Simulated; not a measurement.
## The energy per atom of TiFe (Pm-3m)

A reference phase for chemical potentials: TiFe (Pm-3m).

Main program and level: unnamed code; plane-wave PAW DFT, r2SCAN; relaxation of a reference phase for chemical potentials; PAW set soft_1.

**1. Starting point**

It takes space group Pm-3m (No. 221, cubic). Conventional cell: a = 2.939 Å, b = 2.939 Å, c = 2.939 Å, α = 90.00°, β = 90.00°, γ = 90.00°. Nearest to Ti lie 8 Fe at 2.54 Å. Nearest to Fe lie 8 Ti at 2.54 Å. Farther neighbours are not listed.

**2. Reference phase**

Lattice and positions are set free, within the symmetry that the program keeps.

Contents of r2scan/input.yaml:

```yaml
crystal:
  lattice:
    - [2.9386807, 0.0, 0.0]
    - [0.0, 2.9386807, 0.0]
    - [0.0, 0.0, 2.9386807]
  atoms:
    - { symbol: Ti, position: [0.0, 0.0, 0.0] }
    - { symbol: Fe, position: [0.5, 0.5, 0.5] }
basis:
  ecutwfc: 500
  xc_grid: 2
hamiltonian:
  xc: r2scan
  pseudopotentials: { kind: paw, paw: { folder: soft_1 } }
kpoints:
  mp_grid: { grid: [13, 13, 13] }
scf:
  occupations: { method: fermi_dirac, width: 0.05 }
  max_iter: 150
output:
  forces: true
  stress: true
relax:
  f_tol: 0.01
  max_steps: 60
  cell: {}
checkpoint:
  write: "../r2scan.run"
  compress: false
  write_wavefunctions: false
  write_every: 100000
```

Started as:

```console
$ dft run input.yaml --threads 4 --pin off --max-ram 6594MiB --backend cpu --events-out ev --progress --plain --runs-dir out
```

Numbers of over 12 decimals in the logs are rounded to 6 here.

The program printed:

```text
[... repeated set-up lines and file paths are left out, and long positions are rounded to six places ...]
Engine: dft, aarch64-unknown-linux-gnu
Pseudopotentials: kind: paw
Pseudopotential: Ti, paw, valence charge 12, recommended cutoff 500 eV (meta_gga), soft_1/Ti.paw
Pseudopotential: Fe, paw, valence charge 16, recommended cutoff 500 eV (meta_gga), soft_1/Fe.paw
Functional definition: r2SCAN
  parameter k0 = 0.174
  parameter k1 = 0.065
  parameter a1 = 4.9479
  exchange = r2scan_x(k0 = k0, k1 = k1, a1 = a1)
  correlation = r2scan_c
Crystal: 2 atoms, lattice volume = 25.378 Å³
Basis set: ecut = 500 eV, 619 PW (Γ), exchange–correlation on 48×48×48 points (8 copies of the dense FFT grid, shifted against one another)
Bands: 18, of which v1, the nominal top of the filled ones, is band 14 counted from 1 (13 counted from 0)
Symmetry: 48 space group operations
Space group: Pm-3m (ITA 221), of the structure as read, at distance tolerance 2.9e-5 Å
k-points: 84 of 2197
Non-local potential: Ti, projectors of the file, l = 0: 3, l = 1: 2, l = 2: 3, l = 3: 1
Non-local potential: Fe, projectors of the file, l = 0: 3, l = 1: 2, l = 2: 3, l = 3: 1
PAW form: soft (Blöchl's): semilocal exchange-correlation on the pseudo side does not see the compensation charge
PAW frozen core: Ti, regenerated for the run's functional (the file was generated under x = pbe(κ = 0.804, μ = 0.219515), c = pbe(β = 0.066725))
PAW frozen core: Fe, regenerated for the run's functional (the file was generated under x = pbe(κ = 0.804, μ = 0.219515), c = pbe(β = 0.066725))
PAW one-centre angular grid: Ti, 590 points (default); XC on 160 Gauss nodes
PAW one-centre angular grid: Fe, 590 points (default); XC on 160 Gauss nodes
Initial density: superposition of atomic densities (chi_scale 0.1, normalization cell, long waves kept (reshape's long-wave potential 0.00 eV rms))
Initial wavefunctions: pseudopotential atomic-orbital guess
Functional: x = r2scan, c = r2scan; τ floored in thin density (d = 2e-4 eV/Å³)
SCF iter   1: F=—  HF=-6990.981056 eV  |F-HF|=—  |Δ(HF+E_count)|=         —  Δρ=9.56e-2  dr2=1.81e0  dr2_τ=1.01e-1  ethr=3.10e-3  ⟨swp⟩=3.2  Hψ=5828  notcnv=0
preconditioner: auto → none  [metal: Δε(μ)=0.040 eV  Ē_g=4.531 eV  σ=0.050 eV  W_gap=0.19  n_scr=6 (ndim 8)  ℏωp=25.5 eV  f_vac=0.000  D(μ)=0.25/eV (n_scr^D=0)  sad-step TF]
SCF iter   2: F=—  HF=-6990.731485 eV  |F-HF|=—  |Δ(HF+E_count)|=   2.50e-1  Δρ=4.38e-2  dr2=2.94e-1  dr2_τ=1.70e-2  ethr=3.10e-3  ⟨swp⟩=2.9  Hψ=3430  notcnv=0
SCF iter   3: F=—  HF=-6990.735518 eV  |F-HF|=—  |Δ(HF+E_count)|=   4.03e-3  Δρ=1.12e-2  dr2=1.17e-2  dr2_τ=1.03e-3  ethr=1.05e-3  ⟨swp⟩=2.1  Hψ=2312  notcnv=0
SCF iter   4: F=—  HF=-6990.828816 eV  |F-HF|=—  |Δ(HF+E_count)|=   9.33e-2  Δρ=6.95e-2  dr2=1.32e0  dr2_τ=2.20e-2  ethr=4.16e-5  ⟨swp⟩=2.7  Hψ=3137  notcnv=0
SCF iter   5: F=—  HF=-6990.744144 eV  |F-HF|=—  |Δ(HF+E_count)|=   8.47e-2  Δρ=2.95e-3  dr2=1.64e-3  dr2_τ=2.69e-5  ethr=4.16e-5  ⟨swp⟩=2.2  Hψ=3696  notcnv=0
SCF iter   6: F=—  HF=-6990.744131 eV  |F-HF|=—  |Δ(HF+E_count)|=   1.28e-5  Δρ=5.37e-4  dr2=5.10e-5  dr2_τ=1.42e-6  ethr=5.85e-6  ⟨swp⟩=2.2  Hψ=1879  notcnv=0
SCF iter   7: F=—  HF=-6990.744129 eV  |F-HF|=—  |Δ(HF+E_count)|=   2.48e-6  Δρ=1.12e-4  dr2=2.70e-6  dr2_τ=6.80e-8  ethr=1.82e-7  ⟨swp⟩=2.0  Hψ=1962  notcnv=0
SCF iter   8: F=—  HF=-6990.744129 eV  |F-HF|=—  |Δ(HF+E_count)|=   1.64e-7  Δρ=2.15e-5  dr2=1.06e-7  dr2_τ=2.06e-9  ethr=9.63e-9  ⟨swp⟩=1.0  Hψ=1513  notcnv=0
SCF iter   9: F=-6990.744129 eV  HF=-6990.744129 eV  |F-HF|=1.04e-9  |Δ(HF+E_count)|=   5.10e-9  Δρ=1.89e-6  dr2=1.19e-9  dr2_τ=2.15e-11  ethr=3.57e-10  ⟨swp⟩=3.6  Hψ=4303  notcnv=0
SCF 1 converged in 9 iterations: F = -6990.744129 eV  dr2 = 1.19e-9
  greatest PAW one-centre occupation: 1.001 electrons in one spin orbital (limit 2), on the Fe atom at site 1 (counted from 0), in its partial waves of l = 0
relax step   1: F+E_penalty+E_count = -6990.74412884 eV  Δ(F+E_penalty+E_count) = +0.000e0 eV  max|allowed force component| = 4.404e-30 eV/Å  Δτ_max = 0.0000 Å  P = +0.001 GPa  Ω = 25.378 Å³  (9 SCF iters, dr2 threshold 1.00e-7 eV, accepted)
Initial density: handed on by an earlier stage of this run
Initial wavefunctions: pseudopotential atomic-orbital guess (no wavefunctions were taken with the density)
iter 1 solved again at ethr=1.06e-9 eV; its pass at ethr=3.10e-3 eV (dr2=2.96e-7 eV) is discarded
SCF iter   1: F=—  HF=-6990.744129 eV  |F-HF|=—  |Δ(HF+E_count)|=         —  Δρ=1.78e-6  dr2=1.07e-9  dr2_τ=1.99e-11  ethr=1.06e-9  ⟨swp⟩=4.0  Hψ=11091  notcnv=0
SCF iter   2: F=—  HF=-6990.744129 eV  |F-HF|=—  |Δ(HF+E_count)|=   2.30e-9  Δρ=1.17e-5  dr2=3.90e-8  dr2_τ=7.68e-10  ethr=3.81e-12  ⟨swp⟩=2.2  Hψ=2539  notcnv=0
SCF iter   3: F=—  HF=-6990.744129 eV  |F-HF|=—  |Δ(HF+E_count)|=   2.43e-9  Δρ=1.13e-6  dr2=3.28e-10  dr2_τ=2.86e-12  ethr=3.81e-12  ⟨swp⟩=2.0  Hψ=2476  notcnv=0
SCF iter   4: F=—  HF=-6990.744129 eV  |F-HF|=—  |Δ(HF+E_count)|=  1.82e-11  Δρ=2.87e-7  dr2=2.04e-11  dr2_τ=3.93e-13  ethr=1.17e-12  ⟨swp⟩=1.0  Hψ=1513  notcnv=0
SCF iter   5: F=-6990.744129 eV  HF=-6990.744129 eV  |F-HF|=0.00e0  |Δ(HF+E_count)|=  9.09e-13  Δρ=3.13e-8  dr2=2.40e-13  dr2_τ=1.26e-14  ethr=1.00e-12  ⟨swp⟩=4.7  Hψ=5501  notcnv=0
SCF 2 converged in 5 iterations: F = -6990.744129 eV  dr2 = 2.40e-13
relax step   2: F+E_penalty+E_count = -6990.74412885 eV  Δ(F+E_penalty+E_count) = -9.222e-10 eV  max|allowed force component| = 5.213e-29 eV/Å  Δτ_max = 0.0000 Å  P = +0.001 GPa  Ω = 25.378 Å³  stress off target by 1.40e-3 GPa  SCF on the basis re-selected at this cell (its energy is not comparable with the rows above)  (5 SCF iters)
basis re-selected at this cell: Δ(F+E_penalty+E_count) = -9.222e-10 eV, ΔP = +0.000 GPa vs the last step (what re-selecting the basis moved, of the pressure what is left beyond the Pulay correction that the steps carried, after the strain that the cell walked [...]
SCF converged after 5 iterations
Free energy (F): -6990.744129 eV
Harris-Foulkes:  -6990.744129 eV  (|F-HF|=0.00e0)
Internal energy: -6990.740523 eV  (E = F + TS)
E sigma→0 (E₀):  -6990.742326 eV
Entropy (-TS):   -0.003606 eV (-1.803 meV/atom)
Fermi energy:    17.612385 eV
--- Per-component energies (eV) ---
  E_band       = -371.489729
  E_kinetic    = 617.335441
  E_local      = -3002.331332  (includes V_loc(G=0)·N_el)
  E_nonlocal   = 348.227650
  E_hartree    = 1245.242360
  E_xc         = -220.067171
  E_vxc        = -321.098233  (∫ρ·V_xc dr)
  E_paw        = -2443.563461  (= ΣΔE_a)
  E_vpaw       = -525.947862  (= ΣTr[D̂ρ^β])
  E_aug_tail   = -0.001173  (compensation charges beyond the density's cutoff)
  E_vtau       = 21.841082  (kinetic-family band-sum trace: ∫τ·v_τ [+ j·A + Jᵃ·Aᵃ] dr)
  E_ewald      = -3535.039907
  E_core_change = -0.542930  (= ΣΔE_core)
  E_smearing   = -0.003606  (= −TS)
  E_closure    = -0.000000  (closes the sum)
  Σ components = -6990.744129   (vs F -6990.744129, Δ=0.00e0)
--- Forces (eV/Å), atoms counted from 1 ---
  atom   1  Ti    -0.00000000     0.00000000     0.00000000
  atom   2  Fe     0.00000000    -0.00000000    -0.00000000
  max |Σ_I F_I| component: 9.77e-29 eV/Å
--- Stress (GPa, compression-positive) ---
        0.001399       0.000000       0.000000
        0.000000       0.001399       0.000000
        0.000000       0.000000       0.001399
  P = ⅓ Tr σ = 0.0014 GPa (0.014 kbar)
--- Relaxed structure (1 steps of the walk, 1 accepted, 1 SCFs on fresh bases) ---
  F+E_penalty+E_count = -6990.74412885 eV   max|allowed force component| = 5.213e-29 eV/Å   (the final SCF, on the basis selected at the relaxed cell)
  cell:  # Å, volume = 25.3780 Å³
    - [2.9386807, 0.0, 0.0]
    - [0.0, 2.9386807, 0.0]
    - [0.0, 0.0, 2.9386807]
  atoms:
    - { symbol: Ti, position: [0.0, 0.0, 0.0] }
    - { symbol: Fe, position: [0.5, 0.5, 0.5] }
```

The job ended after 2.3 s (4 threads of Arm Neoverse V2, shared host; peak memory 0.38 GiB).

This run has no spin polarisation, although Fe can carry a moment.

Little changed from the start: no atom moved by 0.005 Å and no cell edge by 0.1 %.

This step gave:

```yaml
energy_per_atom_on_the_program_s_zero: -3495.3712 eV
```

**3. Outcome**

| Item | Value |
| --- | --- |
| formation energy from Ti (hcp) and Fe (bcc) | -0.240 eV/atom |
| volume per atom, start and end | 12.69 and 12.69 Å³ |
| cell vectors at the end, lengths | 2.939, 2.939, 2.939 Å |

The energy per atom is on the program's own zero and has a meaning only in differences between runs alike.

[Logs are printed without paths, hosts, clocks, repeated set-up lines and the standing remarks that a program may print on its own settings, such as how far it seeks lower states.]

[Elemental Th, Pa, Ac and Ra were run at their measured lattice, without relaxation.]

[Hosts, paths, dates, database ids (printed as entryN), source tags and the programs' standing remarks are cut or masked in the printed files.]
